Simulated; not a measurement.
**A ladder of settings on liquid propylene carbonate at 300 K (117 atoms)**

Aim: see how far forces, energy, pressure and gap of liquid propylene carbonate at 300 K (117 atoms) move when the settings change, and what each change costs. A setting counts as converged where the r.m.s. difference of forces stays under 1 % of the r.m.s. force.

Calculated with an electronic-structure code; Kohn-Sham DFT, PBE+D3(BJ), PAW (set soft_2), plane waves.

## Step 1: The structure

The cell holds 117 atoms: 36 C, 27 O and 54 H. Cell: a = 10.830 Å, b = 10.830 Å, c = 10.830 Å, α = 90.0°, β = 90.0°, γ = 90.0°. 9 propylene carbonate placed at random, at 1.2 g/cm³; overlaps pushed apart, then 10 ps at 400 K with MMFF94 bonds, angles, torsions, charges and radii (Halgren, J. Comput. Chem. 17, 490 (1996)) in harmonic and 12-6 forms. Snapshot after 20 ps at 300 K and fixed volume. The starting density is a measured one.

Before any run, some limits are plain. The network of contacts between molecules at the start is that of the classical potential that made the cell, and needn't be the one that DFT or experiment would give. Sampling is at Γ alone, for a cell whose shortest periodic width is 11 Å.

## Step 2: Plane-wave single point

The first run fixes the reference, at a cutoff of 420 eV.

Contents of input.yaml:

```yaml
crystal:
  lattice:
    - [10.83035, 0.0, 0.0]
    - [0.0, 10.83035, 0.0]
    - [0.0, 0.0, 10.83035]
  atoms:
    - { symbol: C, position: [0.06691, 0.40967, 0.26763] }
    - { symbol: C, position: [0.95136, 0.3593, 0.20287] }
    - { symbol: C, position: [0.85598, 0.32672, 0.29574] }
    - { symbol: O, position: [0.80875, 0.44746, 0.33121] }
    - { symbol: C, position: [0.82854, 0.51548, 0.22685] }
    - { symbol: O, position: [0.79008, 0.61961, 0.22322] }
    - { symbol: O, position: [0.89139, 0.45783, 0.14133] }
    - { symbol: H, position: [0.04829, 0.49397, 0.31487] }
    - { symbol: H, position: [0.13227, 0.43613, 0.20123] }
    - { symbol: H, position: [0.10363, 0.33818, 0.32671] }
    - { symbol: H, position: [0.96567, 0.285, 0.13561] }
    - { symbol: H, position: [0.89818, 0.29058, 0.37947] }
    - { symbol: H, position: [0.77232, 0.27138, 0.26889] }
    - { symbol: C, position: [0.35236, 0.07778, 0.10022] }
    - { symbol: C, position: [0.31306, 0.21264, 0.0936] }
    - { symbol: C, position: [0.40053, 0.29455, 0.1683] }
    - { symbol: O, position: [0.43143, 0.3901, 0.08975] }
    - { symbol: C, position: [0.40034, 0.351, 0.97281] }
    - { symbol: O, position: [0.42078, 0.41111, 0.87888] }
    - { symbol: O, position: [0.33796, 0.2433, 0.97283] }
    - { symbol: H, position: [0.30215, 0.02579, 0.03189] }
    - { symbol: H, position: [0.32934, 0.04058, 0.19672] }
    - { symbol: H, position: [0.4533, 0.07704, 0.10108] }
    - { symbol: H, position: [0.21629, 0.22706, 0.12086] }
    - { symbol: H, position: [0.48526, 0.25025, 0.19041] }
    - { symbol: H, position: [0.3537, 0.32827, 0.25473] }
    - { symbol: C, position: [0.14459, 0.38871, 0.60329] }
    - { symbol: C, position: [0.27162, 0.33613, 0.60691] }
    - { symbol: C, position: [0.27406, 0.22933, 0.6956] }
    - { symbol: O, position: [0.21394, 0.14467, 0.61987] }
    - { symbol: C, position: [0.25627, 0.16166, 0.50392] }
    - { symbol: O, position: [0.2512, 0.08433, 0.42272] }
    - { symbol: O, position: [0.28508, 0.28656, 0.4879] }
    - { symbol: H, position: [0.1286, 0.44924, 0.68589] }
    - { symbol: H, position: [0.07229, 0.32172, 0.59056] }
    - { symbol: H, position: [0.13988, 0.4477, 0.51509] }
    - { symbol: H, position: [0.33433, 0.41172, 0.63328] }
    - { symbol: H, position: [0.21279, 0.24638, 0.78336] }
    - { symbol: H, position: [0.3691, 0.1853, 0.71336] }
    - { symbol: C, position: [0.95732, 0.07457, 0.8807] }
    - { symbol: C, position: [0.83645, 0.00422, 0.88484] }
    - { symbol: C, position: [0.79999, 0.96412, 0.01171] }
    - { symbol: O, position: [0.7504, 0.0746, 0.06031] }
    - { symbol: C, position: [0.69704, 0.13913, 0.96492] }
    - { symbol: O, position: [0.63763, 0.23499, 0.97373] }
    - { symbol: O, position: [0.74749, 0.1013, 0.85566] }
    - { symbol: H, position: [0.03367, 0.01085, 0.88453] }
    - { symbol: H, position: [0.95431, 0.14571, 0.95173] }
    - { symbol: H, position: [0.96417, 0.11418, 0.7872] }
    - { symbol: H, position: [0.82741, 0.9331, 0.82037] }
    - { symbol: H, position: [0.87412, 0.94096, 0.07631] }
    - { symbol: H, position: [0.7308, 0.89214, 0.0239] }
    - { symbol: C, position: [0.97593, 0.75648, 0.45673] }
    - { symbol: C, position: [0.05632, 0.84206, 0.38176] }
    - { symbol: C, position: [0.09481, 0.79772, 0.25171] }
    - { symbol: O, position: [0.12686, 0.91076, 0.1968] }
    - { symbol: C, position: [0.06339, 0.0014, 0.25515] }
    - { symbol: O, position: [0.04844, 0.11066, 0.22904] }
    - { symbol: O, position: [0.0025, 0.9555, 0.35582] }
    - { symbol: H, position: [0.02088, 0.66605, 0.46158] }
    - { symbol: H, position: [0.87985, 0.74724, 0.43009] }
    - { symbol: H, position: [0.9652, 0.80382, 0.54544] }
    - { symbol: H, position: [0.13393, 0.86876, 0.43803] }
    - { symbol: H, position: [0.01555, 0.75047, 0.21493] }
    - { symbol: H, position: [0.17244, 0.72666, 0.24214] }
    - { symbol: C, position: [0.26925, 0.69691, 0.91758] }
    - { symbol: C, position: [0.34758, 0.72204, 0.80529] }
    - { symbol: C, position: [0.28746, 0.82423, 0.72426] }
    - { symbol: O, position: [0.33877, 0.93337, 0.78227] }
    - { symbol: C, position: [0.44903, 0.89615, 0.83311] }
    - { symbol: O, position: [0.5268, 0.97264, 0.86846] }
    - { symbol: O, position: [0.45699, 0.76756, 0.84659] }
    - { symbol: H, position: [0.3116, 0.62881, 0.97008] }
    - { symbol: H, position: [0.17986, 0.659, 0.88591] }
    - { symbol: H, position: [0.26058, 0.7784, 0.97396] }
    - { symbol: H, position: [0.34789, 0.63513, 0.7541] }
    - { symbol: H, position: [0.18428, 0.8272, 0.73477] }
    - { symbol: H, position: [0.31698, 0.82178, 0.63371] }
    [... 33 atom lines left out ...]
    - { symbol: H, position: [0.55275, 0.86471, 0.58597] }
    - { symbol: H, position: [0.68105, 0.88618, 0.68556] }
    - { symbol: H, position: [0.7037, 0.87488, 0.52749] }
    - { symbol: H, position: [0.58176, 0.08047, 0.66606] }
    - { symbol: H, position: [0.79414, 0.06401, 0.49254] }
    - { symbol: H, position: [0.79927, 0.11804, 0.65129] }
kpoints:
  mp_grid: { grid: [1, 1, 1] }
hamiltonian:
  xc: pbe
  dispersion: d3bj
scf:
  occupations: { method: fixed }
output:
  forces: true
  stress: true
  populations: true
  dos:
    method: { smearing: { sigma: 0.08 } }
    de: 0.1
    projected: { site_lists: { C: [C], H: [H], O: [O] } }
  eigenvalues: true
  write_density: true
  write_potential: true
  volumetric_format: npy
```

Started as:

```bash
$ dft run input.yaml --threads 4 --pin off --max-ram 8192MiB --backend cpu --events-out ev --progress --plain --runs-dir out
```

Numbers of over 12 decimals in the logs are rounded to 6 here.

What it wrote:

```text
Engine: dft, aarch64-unknown-linux-gnu
Pseudopotentials: kind: paw
Pseudopotential: C, paw, valence charge 4, recommended cutoff 420 eV (normal), C.paw
Pseudopotential: O, paw, valence charge 6, recommended cutoff 420 eV (normal), O.paw
Pseudopotential: H, paw, valence charge 1, recommended cutoff 420 eV (normal), H.paw
[... 5 lines on functional and potentials left out ...]
Crystal: 117 atoms, lattice volume = 1270.362 Å³
Basis set: ecut = 420 eV, 24837 PW (Γ), exchange–correlation on 150×150×150 points (8 copies of the dense FFT grid, shifted against one another)
Bands: 297, of which v1, the nominal top of the filled ones, is band 180 counted from 1 (179 counted from 0)
Symmetry: 1 space group operations
Space group: P1 (ITA 1), of the structure as read, at distance tolerance 1.1e-4 Å
k-points: 1
[... 7 lines on functional and potentials left out ...]
Initial density: superposition of atomic densities (neutral atoms: chi_scale 0, normalization atom), corrected by the library's trained network
Initial wavefunctions: pseudopotential atomic-orbital guess
Functional: x = pbe(κ = 0.804, μ = 0.219515), c = pbe(β = 0.066725)
SCF iter   1: F=—  HF=-25204.827800 eV  |F-HF|=—  |Δ(HF+E_count)|=         —  Δρ=5.73e-3  dr2=4.64e-1  ethr=1.77e-3  ⟨swp⟩=5.0  Hψ=1025  notcnv=0  defer=115
preconditioner: auto → Resta (q_TF=auto, 2.211 Å⁻¹)  ε∞=2.4  [insulator: Δε(μ)=5.147 eV  Ē_g=16.899 eV  n_scr=250 (ndim 8)  ℏωp=19.8 eV  f_vac=0.274  ε∞_Penn≈2.4]
SCF iter   2: F=—  HF=-25204.743956 eV  |F-HF|=—  |Δ(HF+E_count)|=   8.38e-2  Δρ=3.16e-3  dr2=1.02e-1  ethr=1.29e-4  ⟨swp⟩=2.0  Hψ=431  notcnv=0  defer=115
SCF iter   3: F=—  HF=-25204.735715 eV  |F-HF|=—  |Δ(HF+E_count)|=   8.24e-3  Δρ=1.47e-3  dr2=3.51e-2  ethr=2.84e-5  ⟨swp⟩=2.0  Hψ=350  notcnv=0  defer=115
SCF iter   4: F=—  HF=-25204.731220 eV  |F-HF|=—  |Δ(HF+E_count)|=   4.50e-3  Δρ=4.76e-4  dr2=3.82e-3  ethr=9.76e-6  ⟨swp⟩=2.0  Hψ=349  notcnv=0  defer=115
SCF iter   5: F=—  HF=-25204.730671 eV  |F-HF|=—  |Δ(HF+E_count)|=   5.49e-4  Δρ=2.25e-4  dr2=7.05e-4  ethr=1.06e-6  ⟨swp⟩=2.0  Hψ=353  notcnv=0  defer=115
SCF iter   6: F=—  HF=-25204.730567 eV  |F-HF|=—  |Δ(HF+E_count)|=   1.04e-4  Δρ=1.16e-4  dr2=1.56e-4  ethr=1.96e-7  ⟨swp⟩=2.0  Hψ=367  notcnv=0  defer=115
SCF iter   7: F=—  HF=-25204.730519 eV  |F-HF|=—  |Δ(HF+E_count)|=   4.82e-5  Δρ=3.41e-5  dr2=1.25e-5  ethr=4.34e-8  ⟨swp⟩=2.0  Hψ=365  notcnv=0  defer=114
SCF iter   8: F=—  HF=-25204.729067 eV  |F-HF|=—  |Δ(HF+E_count)|=   1.45e-3  Δρ=1.88e-5  dr2=3.77e-6  ethr=3.46e-9  ⟨swp⟩=2.0  Hψ=467  notcnv=0  defer=113
SCF iter   9: F=—  HF=-25204.729066 eV  |F-HF|=—  |Δ(HF+E_count)|=   6.44e-7  Δρ=5.20e-6  dr2=3.01e-7  ethr=1.05e-9  ⟨swp⟩=2.0  Hψ=364  notcnv=0  defer=113
SCF iter  10: F=-25204.729066 eV  HF=-25204.729066 eV  |F-HF|=4.28e-8  |Δ(HF+E_count)|=   3.78e-9  Δρ=2.34e-6  dr2=6.31e-8  ethr=2.78e-11  ⟨swp⟩=20.0  Hψ=2797  notcnv=0
SCF 1 converged in 10 iterations: F = -25204.729066 eV  dr2 = 6.31e-8
  greatest PAW one-centre occupation: 0.877 electrons in one spin orbital (limit 2), on the O atom at site 5 (counted from 0), in its partial waves of l = 0
WARN: The input density's exchange-correlation potential varies sharply where the density is thin. Do not read a vacuum level from v_tot or v_xc, or from such a field of the output density. On a cell that repeats whose density bears no net charge and no dipole along the vacuum's axis use v_es (v_loc + v_h of the components); [...]
SCF converged after 10 iterations
Free energy (F): -25204.729066 eV
Harris-Foulkes:  -25204.729066 eV  (|F-HF|=4.28e-8)
Internal energy: -25204.729066 eV  (E = F + TS)
E sigma→0 (E₀):  -25204.729066 eV
Fermi energy:    -1.206359 eV
--- Per-component energies (eV) ---
  E_band       = -3070.624473
  E_kinetic    = 8770.845404
  E_local      = -31927.862613  (includes V_loc(G=0)·N_el)
  E_nonlocal   = 2369.475323
  E_hartree    = 12129.050229
  E_xc         = -4192.032619
  E_vxc        = -5288.081230  (∫ρ·V_xc dr)
  E_paw        = -7879.388631  (= ΣΔE_a)
  E_vpaw       = -1253.089507  (= ΣTr[D̂ρ^β])
  E_aug_tail   = -0.007548  (compensation charges beyond the density's cutoff)
  E_ewald      = -4468.976044
  E_disp       = -5.832568  (pairwise vdW)
  E_smearing   = -0.000000  (= −TS)
  E_closure    = 0.000000  (closes the sum)
  Σ components = -25204.729066   (vs F -25204.729066, Δ=0.00e0)
--- Forces (eV/Å), atoms counted from 1 ---
  atom   1  C     -0.88024302    -1.20446571    -0.60895989
  atom   2  C      0.69183248    -0.97190579     0.05138442
  atom   3  C     -1.18684711    -0.93321768     1.84140763
  atom   4  O      0.44178710    -0.42660434    -1.05950805
  atom   5  C     -1.43197388     1.59604055     1.88661492
  atom   6  O     -0.13191703     1.03640597    -0.77133724
  atom   7  O      0.26907643     0.50672950    -1.52709008
  atom   8  H     -0.47406393     0.63979239     0.93678056
  atom   9  H      1.37276440     0.17031079    -1.26843724
  atom  10  H      0.32480240    -0.11964381     0.33092443
  atom  11  H      0.33043000     0.14441993     0.15936146
  atom  12  H     -0.06947884    -0.49536405     0.06988838
  atom  13  H      0.96155130     0.15929282    -0.20653886
  atom  14  C     -0.57113152     0.04607347     3.23515124
[...]
atom 116  H      0.04569691     0.91504215     0.14407689
  atom 117  H     -0.25325273     0.85522264    -0.42688434
  max |Σ_I F_I| component: 2.17e-4 eV/Å
--- Stress (GPa, compression-positive) ---
        1.525450       0.973575      -0.043482
        0.973576       2.009427      -0.683108
       -0.043484      -0.683107       2.430358
  P = ⅓ Tr σ = 1.9884 GPa (19.884 kbar)
--- Band table (eV) ---
  k-point 0: bands = ["-24.2910", "-24.0879", "-24.0278", "-23.9020", [... 281 levels ...], "10.9102", "10.9257", "11.0111", "11.1194", "11.1680", "11.1911", "11.2980", "11.3379", "11.3568", "11.3900", "11.4576", "11.4959"]
--- Löwdin populations: 117 sites ---
  site symbol       q [e]
     0      C      4.4952
     1      C      3.8869
     2      C      4.0646
[...]
116      H      0.7894
  spilling = 0.013119 (of n_electrons = 360.000000)
```

Elapsed: 14 s, on 4 threads of Arm Neoverse V2, shared host; peak memory 1.4 GiB; 53 s of CPU time.

Reading the cycles: dr2 is the Hartree energy of the density residual (eV), the measure of convergence; HF is the Harris–Foulkes estimate of the energy, which meets the free energy F at convergence.

The program notes that the exchange-correlation potential is rough where the density is thin.

Read from the output:

```yaml
free_energy: -25204.7291 eV
free_energy_per_atom: -215.4250 eV/atom
scf_cycles: 10
pressure: 1.988 GPa
r_m_s_force_component: 1.106 eV/Å
longest_force: 5.034 eV/Å
fermi_energy: -1.206 eV
spacing_of_highest_filled_and_lowest_empty_level: 4.986 eV
spilling_of_the_projection: 0.01312
```

The r.m.s. force component of 1.1 eV/Å and the pressure of 2.0 GPa set the scale for the differences below.

## Step 3: Support functions low

With localised support functions most steps grow linearly with size, though the diagonalisation grows faster unless the density matrix is cut; this run measures error and cost at this size.

This step: Kohn-Sham DFT, PBE+D3(BJ), PAW (set soft_2), localised support functions (low).

input.yaml, the sections that differ from step 2:

```yaml
scf:
  occupations: { method: fixed }
  eigensolver: { kind: { support_functions: { accuracy: low } } }
  max_iter: 150
output:
  forces: true
  stress: true
  populations: true
  dos:
    method: { smearing: { sigma: 0.15 } }
    de: 0.1
    projected: { site_lists: { C: [C], H: [H], O: [O] } }
  eigenvalues: true
# crystal, kpoints, hamiltonian: as in step 2
```

What it wrote:

```text
Warning: scf.eigensolver.kind.support_functions: disabling space-group detection — the functions' gradient is summed over unrotated k-points, so no spatial operation reduces the k-mesh or symmetrises the density; time reversal is kept, so that k and −k are solved as one point where they differ and the mesh holds both, and exact exchange and, on two spinor components, a DFT+U term hold to it where the run has them: [...]
settings of this run that can trade accuracy for cost: scf.eigensolver.kind.support_functions; scf.eigensolver.kind.support_functions.accuracy: low [...]
[...]
Crystal: 117 atoms, lattice volume = 1270.362 Å³
Basis set: ecut = 420 eV, 24837 PW (Γ), exchange–correlation on 150×150×150 points (8 copies of the dense FFT grid, shifted against one another)
Bands: 216, of which v1, the nominal top of the filled ones, is band 180 counted from 1 (179 counted from 0)
Symmetry: 1 space group operations
k-points: 1
[...]
SCF iter   1: F=—  HF=-25251.823173 eV  |F-HF|=—  |Δ(HF+E_count)|=         —  Δρ=1.16e-1  dr2=1.99e2  ethr=1.00e-1
[...]
SCF iter  12: F=—  HF=-25205.244221 eV  |F-HF|=—  |Δ(HF+E_count)|=   2.91e-3  Δρ=3.69e-5  dr2=2.55e-5  ethr=1.95e-8  κ⁻¹=9.4e-5(r=7)
SCF iter  13: F=-25205.245261 eV  HF=-25205.245264 eV  |F-HF|=3.63e-6  |Δ(HF+E_count)|=   1.04e-3  Δρ=1.98e-5  dr2=8.78e-6  ethr=7.09e-9
SCF 1 converged in 13 iterations: F = -25205.259166 eV  dr2 = 8.78e-6
[...]
output.dos: on the support functions the solved levels are converged up to 7.264 eV from the Fermi level, so that the curves end at 6.368 eV, below the run's highest bands: a larger scf.n_extra_bands or scf.max_iter (beside forces or a stress its default or more) can extend them
SCF converged after 13 iterations
Stability not checked: this state was not tested for a lower state beside it, because the mixer in use, unlike msr1, does not test its closes by its own steps (another_mixer; see scf.mixing.algorithm and scf.lower_state_search)
Free energy (F): -25205.259166 eV
[...]
Internal energy: -25205.259166 eV  (E = F + TS)
E sigma→0 (E₀):  -25205.259166 eV
Fermi energy:    -1.206298 eV
[...]
Σ components = -25205.259166   (vs F -25205.259166, Δ=0.00e0)
--- Forces (eV/Å), atoms counted from 1 ---
  atom   1  C     -0.87110045    -1.20063784    -0.60489246
  atom   2  C      0.69102082    -0.97793027     0.04141713
  atom   3  C     -1.19060401    -0.94144201     1.84872753
  atom   4  O      0.44214527    -0.42453270    -1.06171602
[...]
atom 117  H     -0.25808341     0.85465124    -0.43442752
  max |Σ_I F_I| component: 5.59e-3 eV/Å
--- Stress (GPa, compression-positive) ---
        1.499655       0.976634      -0.044244
        0.976635       1.984044      -0.686477
       -0.044248      -0.686477       2.404192
  P = ⅓ Tr σ = 1.9626 GPa (19.626 kbar)
--- Band table (eV) ---
[...]
--- Löwdin populations: 117 sites ---
  site symbol       q [e]
     0      C      4.4950
     1      C      3.8870
     2      C      4.0646
[...]
116      H      0.7895
  spilling = 0.013125 (of n_electrons = 360.000000)
[...]
```

Wall time 95 s (4 threads); peak memory 2.3 GiB.

The program notes that the band table was not solved further than the SCF left it and it switched symmetry off.

Keys that differ from the reference: support_functions.accuracy = "low" and scf.max_iter = 150.

Forces differ from the reference by 5.9 meV/Å r.m.s., 0.54 % of their size, within a tolerance of 1 %; the energy by -4.5 meV/atom and the pressure by -0.026 GPa. It took 95 s and 13 cycles; the reference's time can't be set against it, since the two runs asked for unlike analyses.

## Step 4: Dispersion D4

One dispersion term is swapped for another; the reference holds D3(BJ). Such a term doesn't depend on the density, so the levels stay.

This step: Kohn-Sham DFT, PBE+D4, PAW (set soft_2), plane waves.

Changes to input.yaml since step 3:

```diff
@@ -11,7 +11,5 @@
   xc: pbe
-  dispersion: d3bj
+  dispersion: d4
 scf:
   occupations: { method: fixed }
-  eigensolver: { kind: { support_functions: { accuracy: low } } }
-  max_iter: 150
 output:
```

What it wrote:

```text
[...]
Crystal: 117 atoms, lattice volume = 1270.362 Å³
Basis set: ecut = 420 eV, 24837 PW (Γ), exchange–correlation on 150×150×150 points (8 copies of the dense FFT grid, shifted against one another)
Bands: 297, of which v1, the nominal top of the filled ones, is band 180 counted from 1 (179 counted from 0)
Symmetry: 1 space group operations
[...]
k-points: 1
[...]
SCF iter   1: F=—  HF=-25204.816975 eV  |F-HF|=—  |Δ(HF+E_count)|=         —  Δρ=5.73e-3  dr2=4.64e-1  ethr=1.77e-3  ⟨swp⟩=5.0  Hψ=1025  notcnv=0  defer=115
[...]
SCF iter   9: F=—  HF=-25204.718241 eV  |F-HF|=—  |Δ(HF+E_count)|=   6.44e-7  Δρ=5.20e-6  dr2=3.01e-7  ethr=1.05e-9  ⟨swp⟩=2.0  Hψ=364  notcnv=0  defer=113
SCF iter  10: F=-25204.718241 eV  HF=-25204.718241 eV  |F-HF|=4.27e-8  |Δ(HF+E_count)|=   3.76e-9  Δρ=2.34e-6  dr2=6.30e-8  ethr=2.78e-11  ⟨swp⟩=15.0  Hψ=2042  notcnv=0
SCF 1 converged in 10 iterations: F = -25204.718241 eV  dr2 = 6.30e-8
[...]
SCF converged after 10 iterations
Free energy (F): -25204.718241 eV
[...]
Internal energy: -25204.718241 eV  (E = F + TS)
E sigma→0 (E₀):  -25204.718241 eV
Fermi energy:    -1.206359 eV
[...]
Σ components = -25204.718241   (vs F -25204.718241, Δ=0.00e0)
--- Forces (eV/Å), atoms counted from 1 ---
  atom   1  C     -0.88392778    -1.20582858    -0.61001380
  atom   2  C      0.65379871    -0.92657406     0.05747696
  atom   3  C     -1.19702337    -0.88706266     1.82378157
  atom   4  O      0.44019534    -0.42509421    -1.06463557
[...]
atom 117  H     -0.24869556     0.85417073    -0.42854395
  max |Σ_I F_I| component: 2.21e-4 eV/Å
--- Stress (GPa, compression-positive) ---
        1.510970       0.969078      -0.041098
        0.969079       1.963019      -0.669261
       -0.041100      -0.669260       2.419087
  P = ⅓ Tr σ = 1.9644 GPa (19.644 kbar)
--- Band table (eV) ---
[...]
--- Löwdin populations: 117 sites ---
  site symbol       q [e]
     0      C      4.4952
     1      C      3.8869
     2      C      4.0646
[...]
116      H      0.7894
  spilling = 0.013119 (of n_electrons = 360.000000)
```

It took 15 s on 4 threads; peak memory 1.4 GiB.

Forces differ from the reference by 14 meV/Å r.m.s., 1.3 % of their size; the pressure by -0.024 GPa.

(Continued in part 2 of 3.)

[Logs are printed without paths, hosts, clocks, repeated set-up lines and the standing remarks that a program may print on its own settings, such as how far it seeks lower states.]

[Hosts, paths, dates, database ids (printed as entryN), source tags and the programs' standing remarks are cut or masked in the printed files.]

[The MMFF94 radii named for the starting cell were scaled by 0.96; in molecules described by MMFF94, hydrogen bound to N, O or S took a small fixed 12-6 site in their place.]
